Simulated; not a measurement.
# How settings change the result for ThTi2O6 (C2/m) (216 atoms), part 2 of 4

Aim: see how far forces, energy, pressure and gap of ThTi2O6 (C2/m) (216 atoms) move when the settings change, and what each change costs. A setting counts as converged where the r.m.s. difference of forces stays under 1 % of the r.m.s. force.

Kohn-Sham DFT, PBE, PAW (set soft_2), plane waves.

The cell: 24 Th, 48 Ti and 144 O. Only the Γ point is sampled in the main run, in a cell whose shortest periodic width is 11 Å. The levels lack spin–orbit coupling.

So far. Step 3 (Support functions low): Forces differ from the reference by 1.5 meV/Å r.m.s., 0.18 % of their size, well within a tolerance of 1 %; the energy by -5.5 meV/atom and the pressure by -0.023 GPa. It took 19 s and 10 cycles; the reference's time can't be set against it, since the two runs asked for unlike analyses. The two runs also began from different starting densities, which bears on cycles and time.

### 5. Functional HSE06

HSE06 mixes in a quarter of exact exchange at short range, which counters self-interaction, at a higher cost.

This step: Kohn-Sham DFT, HSE06, PAW (set soft_2), plane waves.

input.yaml

```yaml
crystal:
  lattice:
    - [19.644, 0.0, 0.0]
    - [0.0, 11.472, 0.0]
    - [-6.78784, 0.0, 12.32665]
  atoms:
    [... the 216 atom lines of step 2 ...]
kpoints:
  mp_grid: { grid: [1, 1, 1] }
hamiltonian:
  xc: hse06
scf:
  occupations: { method: fermi_dirac, width: 0.025 }
output:
  forces: true
  stress: true
  populations: intrinsic
  dos:
    method: { smearing: { sigma: 0.08 } }
    de: 0.1
    projected: { site_lists: { O: [O], Th: [Th], Ti: [Ti] } }
  eigenvalues: true
```

On the command line:

```console
$ dft run input.yaml --threads 6 --pin off --max-ram 102400MiB --backend cuda --events-out ev --progress --plain --runs-dir out
```

Numbers of over 12 decimals in the logs are rounded to 6 here.

The log of the run:

```text
Warning: output.stress: scf.convergence.dr2_threshold = 1e-7 eV (the SCF's general default) is looser than the 1.6e-9 eV advised for a printed stress (1e-10 eV for each atom of the cell: 216, of which 16 are counted). What an SCF threshold leaves in a stress goes as its square root, and in the free energy as the threshold itself, and one threshold admits the most on a small cell: [...]
Warning: output.stress: scf.exx.energy_threshold = 1e-6 eV is looser than the 1.6e-7 eV advised for a stress under a hybrid functional (1e-8 eV for each atom of the cell: 216, of which 16 are counted). Every SCF of the exchange loop can meet its threshold on dr2 while the loop round them stops early: [...]
[...]
GPU FFT provider: cuFFT
GPU libraries: cuBLAS 13.8.2, cuFFT 12.4.0, cuSOLVER 12.3.4
Crystal: 216 atoms, lattice volume = 2777.884 Å³
Basis set: ecut = 420 eV, 54319 PW (Γ), exchange–correlation on 270×160×192 points (8 copies of the dense FFT grid, shifted against one another)
Bands: 1080, of which v1, the nominal top of the filled ones, is band 864 counted from 1 (863 counted from 0)
Symmetry: 1 space group operations
[...]
k-points: 1
[...]
GPU buffer pool allocated for 1036800 grid points (all kernels)
[...]
SCF iter   1: F=—  HF=-519656.667740 eV  |F-HF|=—  |Δ(HF+E_count)|=         —  Δρ=2.89e-3  dr2=1.30e-1  ethr=1.77e-3  ⟨swp⟩=5.0  Hψ=5903  notcnv=0  reapply=1
[...]
SCF iter   5: F=—  HF=-519656.940965 eV  |F-HF|=—  |Δ(HF+E_count)|=   2.26e-3  Δρ=2.08e-4  dr2=1.16e-3  ethr=7.20e-8  ⟨swp⟩=6.0  Hψ=5024  notcnv=0  defer=3
SCF iter   6: F=-519656.941157 eV  HF=-519656.941150 eV  |F-HF|=7.17e-6  |Δ(HF+E_count)|=   1.85e-4  Δρ=8.84e-5  dr2=1.37e-4  ethr=6.72e-8  ⟨swp⟩=6.0  Hψ=2598  notcnv=0  defer=2
SCF 1 stopped early in 6 iterations: F = -519656.941157 eV  dr2 = 1.37e-4
[...]
GPU FFT provider: cuFFT
GPU libraries: cuBLAS 13.8.2, cuFFT 12.4.0, cuSOLVER 12.3.4
[...]
GPU buffer pool allocated for 1036800 grid points (all kernels)
[...]
Exchange kernel: α = 0.2500, screened, ω = 0.2079 Å⁻¹, Wigner–Seitz truncation, v(0) = 1006.6797 eV·Å³, q-mesh 1×1×1, nearest image of the exchange supercell L = 11.47 Å, pair-density grid 90×60×72, without the augmentation charges, whose exchange is taken in its separable form (sized by the pseudopotential files, [...]
Frozen-core exchange: fock
SCF iter   1: F=—  HF=-519678.147411 eV  |F-HF|=—  |Δ(HF+E_count)|=         —  Δρ=2.62e-2  dr2=2.82e1  ethr=7.90e-8  ⟨swp⟩=20.0  Hψ=9732  notcnv=30  reapply=1
[...]
SCF iter   6: F=—  HF=-519671.916688 eV  |F-HF|=—  |Δ(HF+E_count)|=   1.96e-2  Δρ=6.09e-4  dr2=8.80e-3  ethr=7.90e-8  ⟨swp⟩=7.0  Hψ=4624  notcnv=0
SCF iter   7: F=-519671.914236 eV  HF=-519671.914554 eV  |F-HF|=3.18e-4  |Δ(HF+E_count)|=   2.13e-3  Δρ=1.67e-4  dr2=6.65e-4  ethr=7.90e-8  ⟨swp⟩=4.0  Hψ=2979  notcnv=0
SCF 2 stopped early in 7 iterations: F = -519671.914236 eV  dr2 = 6.65e-4
  Residual-converged pass: ⟨swp⟩=4.0  Hψ=3474  notcnv=0  max |occ|·‖R‖ = 5.5e-6 eV (tolerance 6.7e-6 eV)  dr2=6.58e-4  dr2_onsite=5.55e-5  max |Δocc| = 0.0e0
[...]
hybrid outer 1: dexx = +1.717e0 eV, tail = 4.12e-3 eV
GPU FFT provider: cuFFT
GPU libraries: cuBLAS 13.8.2, cuFFT 12.4.0, cuSOLVER 12.3.4
GPU buffer pool allocated for 1036800 grid points (all kernels)
[...]
Frozen-core exchange: fock
SCF iter   1: F=—  HF=-519671.873244 eV  |F-HF|=—  |Δ(HF+E_count)|=         —  Δρ=1.99e-4  dr2=1.56e-3  ethr=1.19e-6  ⟨swp⟩=16.0  Hψ=4626  notcnv=0  reapply=1
[...]
SCF iter   9: F=—  HF=-519671.873014 eV  |F-HF|=—  |Δ(HF+E_count)|=   2.57e-7  Δρ=1.54e-6  dr2=4.47e-8  ethr=1.35e-11 (applied; sched 1.25e-12)  ⟨swp⟩=7.0  Hψ=3314  notcnv=0  defer=72
SCF iter  10: F=-519671.873014 eV  HF=-519671.873014 eV  |F-HF|=4.31e-9  |Δ(HF+E_count)|=   1.09e-8  Δρ=4.94e-7  dr2=8.55e-9  ethr=1.35e-11 (applied; sched 1.25e-12)  ⟨swp⟩=3.0  Hψ=2092  notcnv=0  defer=72
SCF 3 converged in 10 iterations: F = -519671.873014 eV  dr2 = 8.55e-9
[...]
hybrid outer 2: dexx = +1.150e-4 eV, tail = 5.28e-7 eV, Δε = 9.22e-3 eV (about 1.35e-4 eV left of the loop's levels), ΔF = 2.81e-2 eV/Å (tail 2.88e-3)
GPU FFT provider: cuFFT
GPU libraries: cuBLAS 13.8.2, cuFFT 12.4.0, cuSOLVER 12.3.4
GPU buffer pool allocated for 1036800 grid points (all kernels)
[...]
Frozen-core exchange: fock
SCF iter   1: F=—  HF=-519671.873015 eV  |F-HF|=—  |Δ(HF+E_count)|=         —  Δρ=1.97e-6  dr2=1.15e-7  ethr=1.53e-10  ⟨swp⟩=20.0  Hψ=5761  notcnv=72  reapply=1
[...]
SCF iter   3: F=-519671.873015 eV  HF=-519671.873015 eV  |F-HF|=2.21e-9  |Δ(HF+E_count)|=   4.10e-8  Δρ=3.65e-7  dr2=2.70e-9  ethr=1.29e-11 (applied; sched 1.00e-12)  ⟨swp⟩=12.0  Hψ=2575  notcnv=0
SCF 4 converged in 3 iterations: F = -519671.873015 eV  dr2 = 2.70e-9
[...]
hybrid SCF converged: 3 outer / 20 inner (+6 warm-up), last move |dexx| = 5.28e-8 eV, tail = 6.40e-9 eV
[...]
Free energy (F): -519671.873015 eV
Frozen-core exchange: fock
[...]
Internal energy: -519671.873015 eV  (E = F + TS)
E sigma→0 (E₀):  -519671.873015 eV
Fermi energy:    9.913352 eV
[...]
Σ components = -519671.873015   (vs F -519671.873015, Δ=1.16e-10)
--- Forces (eV/Å), atoms counted from 1 ---
  atom   1  Th     0.07330920    -0.39827950    -0.28224339
  atom   2  Th     0.11344499     0.29518365    -0.14506471
  atom   3  Ti     1.61419669    -0.04893308     1.32755432
  atom   4  Ti     0.01018995    -0.42419288    -0.71674322
[...]
atom 216  O      0.97180750    -0.45536924     1.14635337
  max |Σ_I F_I| component: 1.36e-5 eV/Å
--- Stress (GPa, compression-positive) ---
       -3.463039       0.104283       2.258695
        0.104283      -0.036529      -0.037112
        2.258695      -0.037112       1.623183
  P = ⅓ Tr σ = -0.6255 GPa (-6.255 kbar)
--- Band table (eV) ---
[...]
--- intrinsic populations: 216 sites ---
  site symbol       q [e]
     0     Th     10.6643
     1     Th     10.6599
     2     Ti     10.5284
[...]
215      O      6.6401
  spilling = -0.000000 (of n_electrons = 1728.000000)
```

Wall time 5.6 min (1 × NVIDIA H100 80GB HBM3 with 6 threads of AMD EPYC 7R13 (Zen 3), shared host); peak memory 17 GiB; 26 min of CPU time.

That memory is the host's; the program planned up to 13.5 GiB on the GPU.

The program notes that the exchange threshold is loose for the stress and the SCF threshold is loose for the stress.

Forces differ from the reference by 180 meV/Å r.m.s., 21 % of their size; the pressure by -5.4 GPa and the gap by +1.6 eV. It took 5.6 min and 26 cycles; the reference's time can't be set against it, since the two runs asked for unlike analyses.

Read from the output:

| Item | Value |
| --- | --- |
| free energy | -519671.8730 eV |
| free energy per atom | -2405.8883 eV/atom |
| SCF cycles | 26 |
| pressure | -0.6255 GPa |
| r.m.s. force component | 0.8154 eV/Å |
| longest force | 2.736 eV/Å |
| Fermi energy | 9.913 eV |
| gap (highest filled to lowest empty level) | 4.704 eV |

Length of the force by element and coordination:

```tsv
element	coordination	atoms	mean length of the force (eV/Å)	spread	least	most
O	all	144	1.40	0.429	0.428	2.74
O	3	96	1.32	0.487	0.428	2.74
O	4	48	1.57	0.186	1.20	2.09
Th	all	24	0.627	0.305	0.144	1.44
Ti	all	48	1.44	0.457	0.453	2.69
```

Intrinsic-atomic-orbital charges by element and coordination:

```tsv
element	coordination	atoms	mean charge (e)	spread	least	most
O	all	144	-0.719	0.0722	-0.833	-0.613
O	3	96	-0.671	0.0332	-0.726	-0.613
O	4	48	-0.813	0.0089	-0.833	-0.792
Th	all	24	1.35	0.0161	1.32	1.38
Ti	all	48	1.48	0.0098	1.46	1.50
```

States in the cell by windows of 1 eV, zero at the Fermi level; the larger projections on atomic orbitals stand beside the total:

```tsv
from (eV)	to (eV)	total	O p	Ti d	Th p
-18	-17	56.9	3.5	0.5	44.7
-17	-16	79.8	4.0	1.4	52.8
-16	-15	0.9	0.1	0.0	0.6
-15	-8	0.0	0.0	0.0	0.0
-8	-7	21.4	15.1	3.9	0.0
-7	-6	183.7	130.4	30.3	0.7
-6	-5	192.2	143.0	29.9	2.8
-5	-4	174.8	142.0	15.3	2.3
-4	-3	189.6	168.7	7.2	1.8
-3	-2	102.4	93.7	2.1	1.6
-2	2	0.0	0.0	0.0	0.0
2	3	70.8	5.9	60.0	0.0
3	4	216.3	27.6	166.9	0.1
```

The curve was stored every 0.10 eV, coarse against its broadening of 0.08 eV, so these counts are rough.

Between -26 and -18 eV lie 294 more states.

The stored curve holds about 1296 of the 1728 electrons; the rest, give or take the few that broadening carries across the Fermi level, lie in deeper levels below its range.

The levels nearest the highest filled one (over half full), pooled over k-points and spins:

```tsv
level less the highest filled one (eV)	occupation
-0.0886	2
-0.0622	2
-0.0481	2
-0.0231	2
-0.0148	2
0	2
4.70	0
4.72	0
4.76	0
4.78	0
4.83	0
4.85	0
```

### 6. Functional RPBE

This functional strengthens the gradient correction of exchange, which tends to weaken binding against PBE.

This step: Kohn-Sham DFT, RPBE, PAW (set soft_2), plane waves.

input.yaml, as its differences from that of step 5:

```diff
@@ -10,3 +10,3 @@
 hamiltonian:
-  xc: hse06
+  xc: rpbe
 scf:
@@ -18,3 +18,3 @@
   dos:
-    method: { smearing: { sigma: 0.08 } }
+    method: { smearing: { sigma: 0.1 } }
     de: 0.1
```

The log of the run:

```text
[...]
GPU FFT provider: cuFFT
GPU libraries: cuBLAS 13.8.2, cuFFT 12.4.0, cuSOLVER 12.3.4
Crystal: 216 atoms, lattice volume = 2777.884 Å³
Basis set: ecut = 420 eV, 54319 PW (Γ), exchange–correlation on 270×160×192 points (8 copies of the dense FFT grid, shifted against one another)
Bands: 1080, of which v1, the nominal top of the filled ones, is band 864 counted from 1 (863 counted from 0)
Symmetry: 1 space group operations
[...]
k-points: 1
[...]
GPU buffer pool allocated for 1036800 grid points (all kernels)
[...]
SCF iter   1: F=—  HF=-520548.909432 eV  |F-HF|=—  |Δ(HF+E_count)|=         —  Δρ=4.27e-3  dr2=3.88e-1  ethr=1.77e-3  ⟨swp⟩=5.0  Hψ=4128  notcnv=0  defer=67
[...]
SCF iter  10: F=—  HF=-520549.008878 eV  |F-HF|=—  |Δ(HF+E_count)|=   1.82e-6  Δρ=3.83e-6  dr2=4.04e-7  ethr=6.53e-11  ⟨swp⟩=2.0  Hψ=1525  notcnv=0  defer=203
SCF iter  11: F=-520549.008878 eV  HF=-520549.008878 eV  |F-HF|=1.11e-9  |Δ(HF+E_count)|=   1.14e-7  Δρ=1.81e-6  dr2=9.01e-8  ethr=5.79e-12  ⟨swp⟩=14.0  Hψ=5300  notcnv=0
SCF 1 converged in 11 iterations: F = -520549.008878 eV  dr2 = 9.01e-8
[...]
SCF converged after 11 iterations
Free energy (F): -520549.008878 eV
[...]
Internal energy: -520549.008878 eV  (E = F + TS)
E sigma→0 (E₀):  -520549.008878 eV
Fermi energy:    10.268631 eV
[...]
Σ components = -520549.008878   (vs F -520549.008878, Δ=0.00e0)
--- Forces (eV/Å), atoms counted from 1 ---
  atom   1  Th     0.10092080    -0.37414186    -0.25540307
  atom   2  Th     0.09829055     0.25769683    -0.16439887
  atom   3  Ti     1.32865260    -0.04308705     1.58574050
  atom   4  Ti     0.27649043    -0.41909236    -0.89392309
[...]
atom 216  O      0.96266498    -0.43820978     1.67996834
  max |Σ_I F_I| component: 6.68e-5 eV/Å
--- Stress (GPa, compression-positive) ---
        6.172179       0.105878       2.656083
        0.105878       9.132940      -0.029641
        2.656083      -0.029641      11.113348
  P = ⅓ Tr σ = 8.8062 GPa (88.062 kbar)
--- Band table (eV) ---
[...]
--- intrinsic populations: 216 sites ---
  site symbol       q [e]
     0     Th     10.8162
     1     Th     10.8124
     2     Ti     10.6871
[...]
215      O      6.5643
  spilling = 0.000000 (of n_electrons = 1728.000000)
```

Run time: 6.9 s. Hardware: 1 × NVIDIA H100 80GB HBM3 with 6 threads; peak memory 2 GiB.

That memory is the host's; the program planned up to 9.7 GiB on the GPU.

Forces differ from the reference by 52 meV/Å r.m.s., 6.1 % of their size; the pressure by +4.0 GPa and the gap by +0.032 eV.

### 7. Cutoff 300 eV

A lower cutoff means fewer plane waves; the question is what that does to the forces. It goes from 420 to 300 eV.

This step: Kohn-Sham DFT, PBE, PAW (set soft_2), plane waves.

input.yaml, as its differences from that of step 6:

```diff
@@ -10,3 +10,3 @@
 hamiltonian:
-  xc: rpbe
+  xc: pbe
 scf:
@@ -22 +22,3 @@
   eigenvalues: true
+basis:
+  ecutwfc: "300 eV"
```

The log of the run:

```text
Warning: basis.ecutwfc = 300 eV is below the records' recommended 420 eV, and the density's cutoff is lower with it unless basis.ecutrho_ratio is high enough to keep the records' density cutoff: compare with a run at a higher cutoff
[...]
GPU FFT provider: cuFFT
GPU libraries: cuBLAS 13.8.2, cuFFT 12.4.0, cuSOLVER 12.3.4
Crystal: 216 atoms, lattice volume = 2777.884 Å³
Basis set: ecut = 300 eV, 32761 PW (Γ), exchange–correlation on 240×144×160 points (8 copies of the dense FFT grid, shifted against one another)
Bands: 1080, of which v1, the nominal top of the filled ones, is band 864 counted from 1 (863 counted from 0)
Symmetry: 1 space group operations
[...]
k-points: 1
[...]
GPU buffer pool allocated for 691200 grid points (all kernels)
[...]
SCF iter   1: F=—  HF=-519583.187922 eV  |F-HF|=—  |Δ(HF+E_count)|=         —  Δρ=1.98e-2  dr2=2.96e0  ethr=1.77e-3  ⟨swp⟩=5.0  Hψ=4106  notcnv=0  defer=67
[...]
SCF iter  11: F=-519583.292471 eV  HF=-519583.292471 eV  |F-HF|=1.92e-9  |Δ(HF+E_count)|=   2.29e-8  Δρ=1.54e-6  dr2=5.73e-8  ethr=5.79e-12  ⟨swp⟩=13.0  Hψ=5321  notcnv=0
SCF 1 converged in 11 iterations: F = -519583.292471 eV  dr2 = 5.73e-8
[...]
SCF converged after 11 iterations
Free energy (F): -519583.292471 eV
[...]
Internal energy: -519583.292471 eV  (E = F + TS)
E sigma→0 (E₀):  -519583.292471 eV
Fermi energy:    10.093732 eV
[...]
--- Forces (eV/Å), atoms counted from 1 ---
  atom   1  Th     0.08176723    -0.36651276    -0.26082331
  atom   2  Th     0.09900554     0.25642801    -0.14863184
  atom   3  Ti     1.46656123    -0.03328467     1.33401621
  atom   4  Ti     0.15341179    -0.38813853    -0.64807327
  atom   5  Ti     0.70236156    -0.30874958     1.24522982
  atom   6  Ti    -0.98996717     0.13832531    -0.87837794
  atom   7  O     -1.13735713     0.01356722     0.28383947
  atom   8  O      1.23891864     0.47574347    -0.14327881
  atom   9  O     -1.26266452    -0.29436646     0.03984887
  atom  10  O      1.26998266    -0.54993541    -0.19951139
  atom  11  O      0.72259053     0.18591695    -1.00785602
  atom  12  O     -1.69136423     0.01254234     1.60643862
  atom  13  O      0.88148458     0.03872256    -1.26603653
  atom  14  O     -0.83706202     0.07875028     1.33674165
[...]
atom 215  O     -0.92086520     0.15599772    -1.51223910
  atom 216  O      0.90898707    -0.42078654     1.38907793
  max |Σ_I F_I| component: 6.10e-5 eV/Å
--- Stress (GPa, compression-positive) ---
        1.393965       0.099225       2.473001
        0.099225       4.357304      -0.025899
        2.473001      -0.025899       6.127268
  P = ⅓ Tr σ = 3.9595 GPa (39.595 kbar)
--- Band table (eV) ---
[...]
--- intrinsic populations: 216 sites ---
  site symbol       q [e]
     0     Th     10.8214
     1     Th     10.8171
     2     Ti     10.6983
[...]
215      O      6.5607
  spilling = 0.000000 (of n_electrons = 1728.000000)
```

It took 5.8 s on 1 × NVIDIA H100 80GB HBM3 with 6 threads; peak memory 1.6 GiB.

That memory is the host's; the program planned up to 7.2 GiB on the GPU.

The program notes that the cutoff lies under the one recommended for these potentials.

Forces differ from the reference by 100 meV/Å r.m.s., 12 % of their size, far over a tolerance of 1 %; the energy by +340 meV/atom, the pressure by -0.85 GPa and the gap by -0.016 eV. The setting is coarser than the default on purpose.

### 8. Own harder PAW set (930 eV)

Another set of potentials is tried, to see how much of the result hangs on them. Both sets freeze the same number of core electrons. Besides, the cutoff goes from 420 to 930 eV.

This step: Kohn-Sham DFT, PBE, PAW (dft set), plane waves.

input.yaml, as its differences from that of step 7:

```diff
@@ -11,2 +11,3 @@
   xc: pbe
+  pseudopotentials: { kind: paw, source: dft }
 scf:
@@ -16,3 +17,3 @@
   stress: true
-  populations: intrinsic
+  populations: true
   dos:
@@ -22,3 +23 @@
   eigenvalues: true
-basis:
-  ecutwfc: "300 eV"
```

The log of the run:

```text
[...]
Ti: projections on atomic orbitals take those of the free atom [Ne] 3s2 3p6 3d2 4s2, of charge +0.00 (hamiltonian.pseudopotentials.projection_atoms); the dataset's partial waves leave at most 3.9e-6 of an orbital's norm unspanned inside its sphere
[...]
GPU FFT provider: cuFFT
GPU libraries: cuBLAS 13.8.2, cuFFT 12.4.0, cuSOLVER 12.3.4
Crystal: 216 atoms, lattice volume = 2777.884 Å³
Basis set: ecut = 930 eV, 178871 PW (Γ), exchange–correlation on 576×324×400 points (8 copies of the dense FFT grid, shifted against one another)
Bands: 1080, of which v1, the nominal top of the filled ones, is band 864 counted from 1 (863 counted from 0)
Symmetry: 1 space group operations
[...]
k-points: 1
[...]
GPU buffer pool allocated for 9331200 grid points (all kernels)
[...]
SCF iter   1: F=—  HF=-521567.042676 eV  |F-HF|=—  |Δ(HF+E_count)|=         —  Δρ=1.01e-1  dr2=3.93e2  ethr=3.10e-3  ⟨swp⟩=12.0  Hψ=6458  notcnv=0  defer=65
[...]
SCF iter  15: F=—  HF=-521478.514700 eV  |F-HF|=—  |Δ(HF+E_count)|=   2.29e-7  Δρ=2.40e-6  dr2=1.44e-7  ethr=2.33e-11  ⟨swp⟩=2.0  Hψ=1466  notcnv=0  defer=203
SCF iter  16: F=-521478.514700 eV  HF=-521478.514700 eV  |F-HF|=5.76e-9  |Δ(HF+E_count)|=   1.18e-8  Δρ=4.73e-7  dr2=7.15e-9  ethr=5.79e-12  ⟨swp⟩=22.0  Hψ=9437  notcnv=0
SCF 1 converged in 16 iterations: F = -521478.514700 eV  dr2 = 7.15e-9
[...]
SCF converged after 16 iterations
Free energy (F): -521478.514700 eV
[...]
Internal energy: -521478.514700 eV  (E = F + TS)
E sigma→0 (E₀):  -521478.514700 eV
Fermi energy:    10.076741 eV
[...]
Σ components = -521478.514700   (vs F -521478.514700, Δ=0.00e0)
--- Forces (eV/Å), atoms counted from 1 ---
  atom   1  Th     0.10246740    -0.37387196    -0.25898653
  atom   2  Th     0.10035234     0.25374496    -0.16320872
  atom   3  Ti     1.35173198    -0.04443069     1.53001596
  atom   4  Ti     0.23094836    -0.41374324    -0.85130974
[...]
atom 216  O      0.96836489    -0.43388492     1.53731369
  max |Σ_I F_I| component: 4.47e-6 eV/Å
--- Stress (GPa, compression-positive) ---
        2.242994       0.105681       2.475041
        0.105681       5.223366      -0.029460
        2.475041      -0.029460       7.115634
  P = ⅓ Tr σ = 4.8607 GPa (48.607 kbar)
--- Band table (eV) ---
[...]
--- Löwdin populations: 216 sites ---
  site symbol       q [e]
     0     Th     10.7816
     1     Th     10.7779
     2     Ti     10.6747
[...]
215      O      6.5466
  spilling = 0.002840 (of n_electrons = 1728.000000)
```

Elapsed: 21 s, on 1 × NVIDIA H100 80GB HBM3 with 6 threads; peak memory 6.1 GiB; 48 s of CPU time.

That memory is the host's; the program planned up to 26.1 GiB on the GPU.

Keys that differ from the reference: hamiltonian.pseudopotentials.kind = "paw" and hamiltonian.pseudopotentials.source = "dft".

Forces differ from the reference by 4.2 meV/Å r.m.s., 0.49 % of their size; the pressure by +0.053 GPa and the gap by -0.0061 eV. It took 21 s and 16 cycles; the reference's time can't be set against it, since the two runs asked for unlike analyses.

[end of part 2 of 4]

[Logs are printed without paths, hosts, clocks, repeated set-up lines and the standing remarks that a program may print on its own settings, such as how far it seeks lower states.]

[Hosts, paths, dates, database ids (printed as entryN), source tags and the programs' standing remarks are cut or masked in the printed files.]
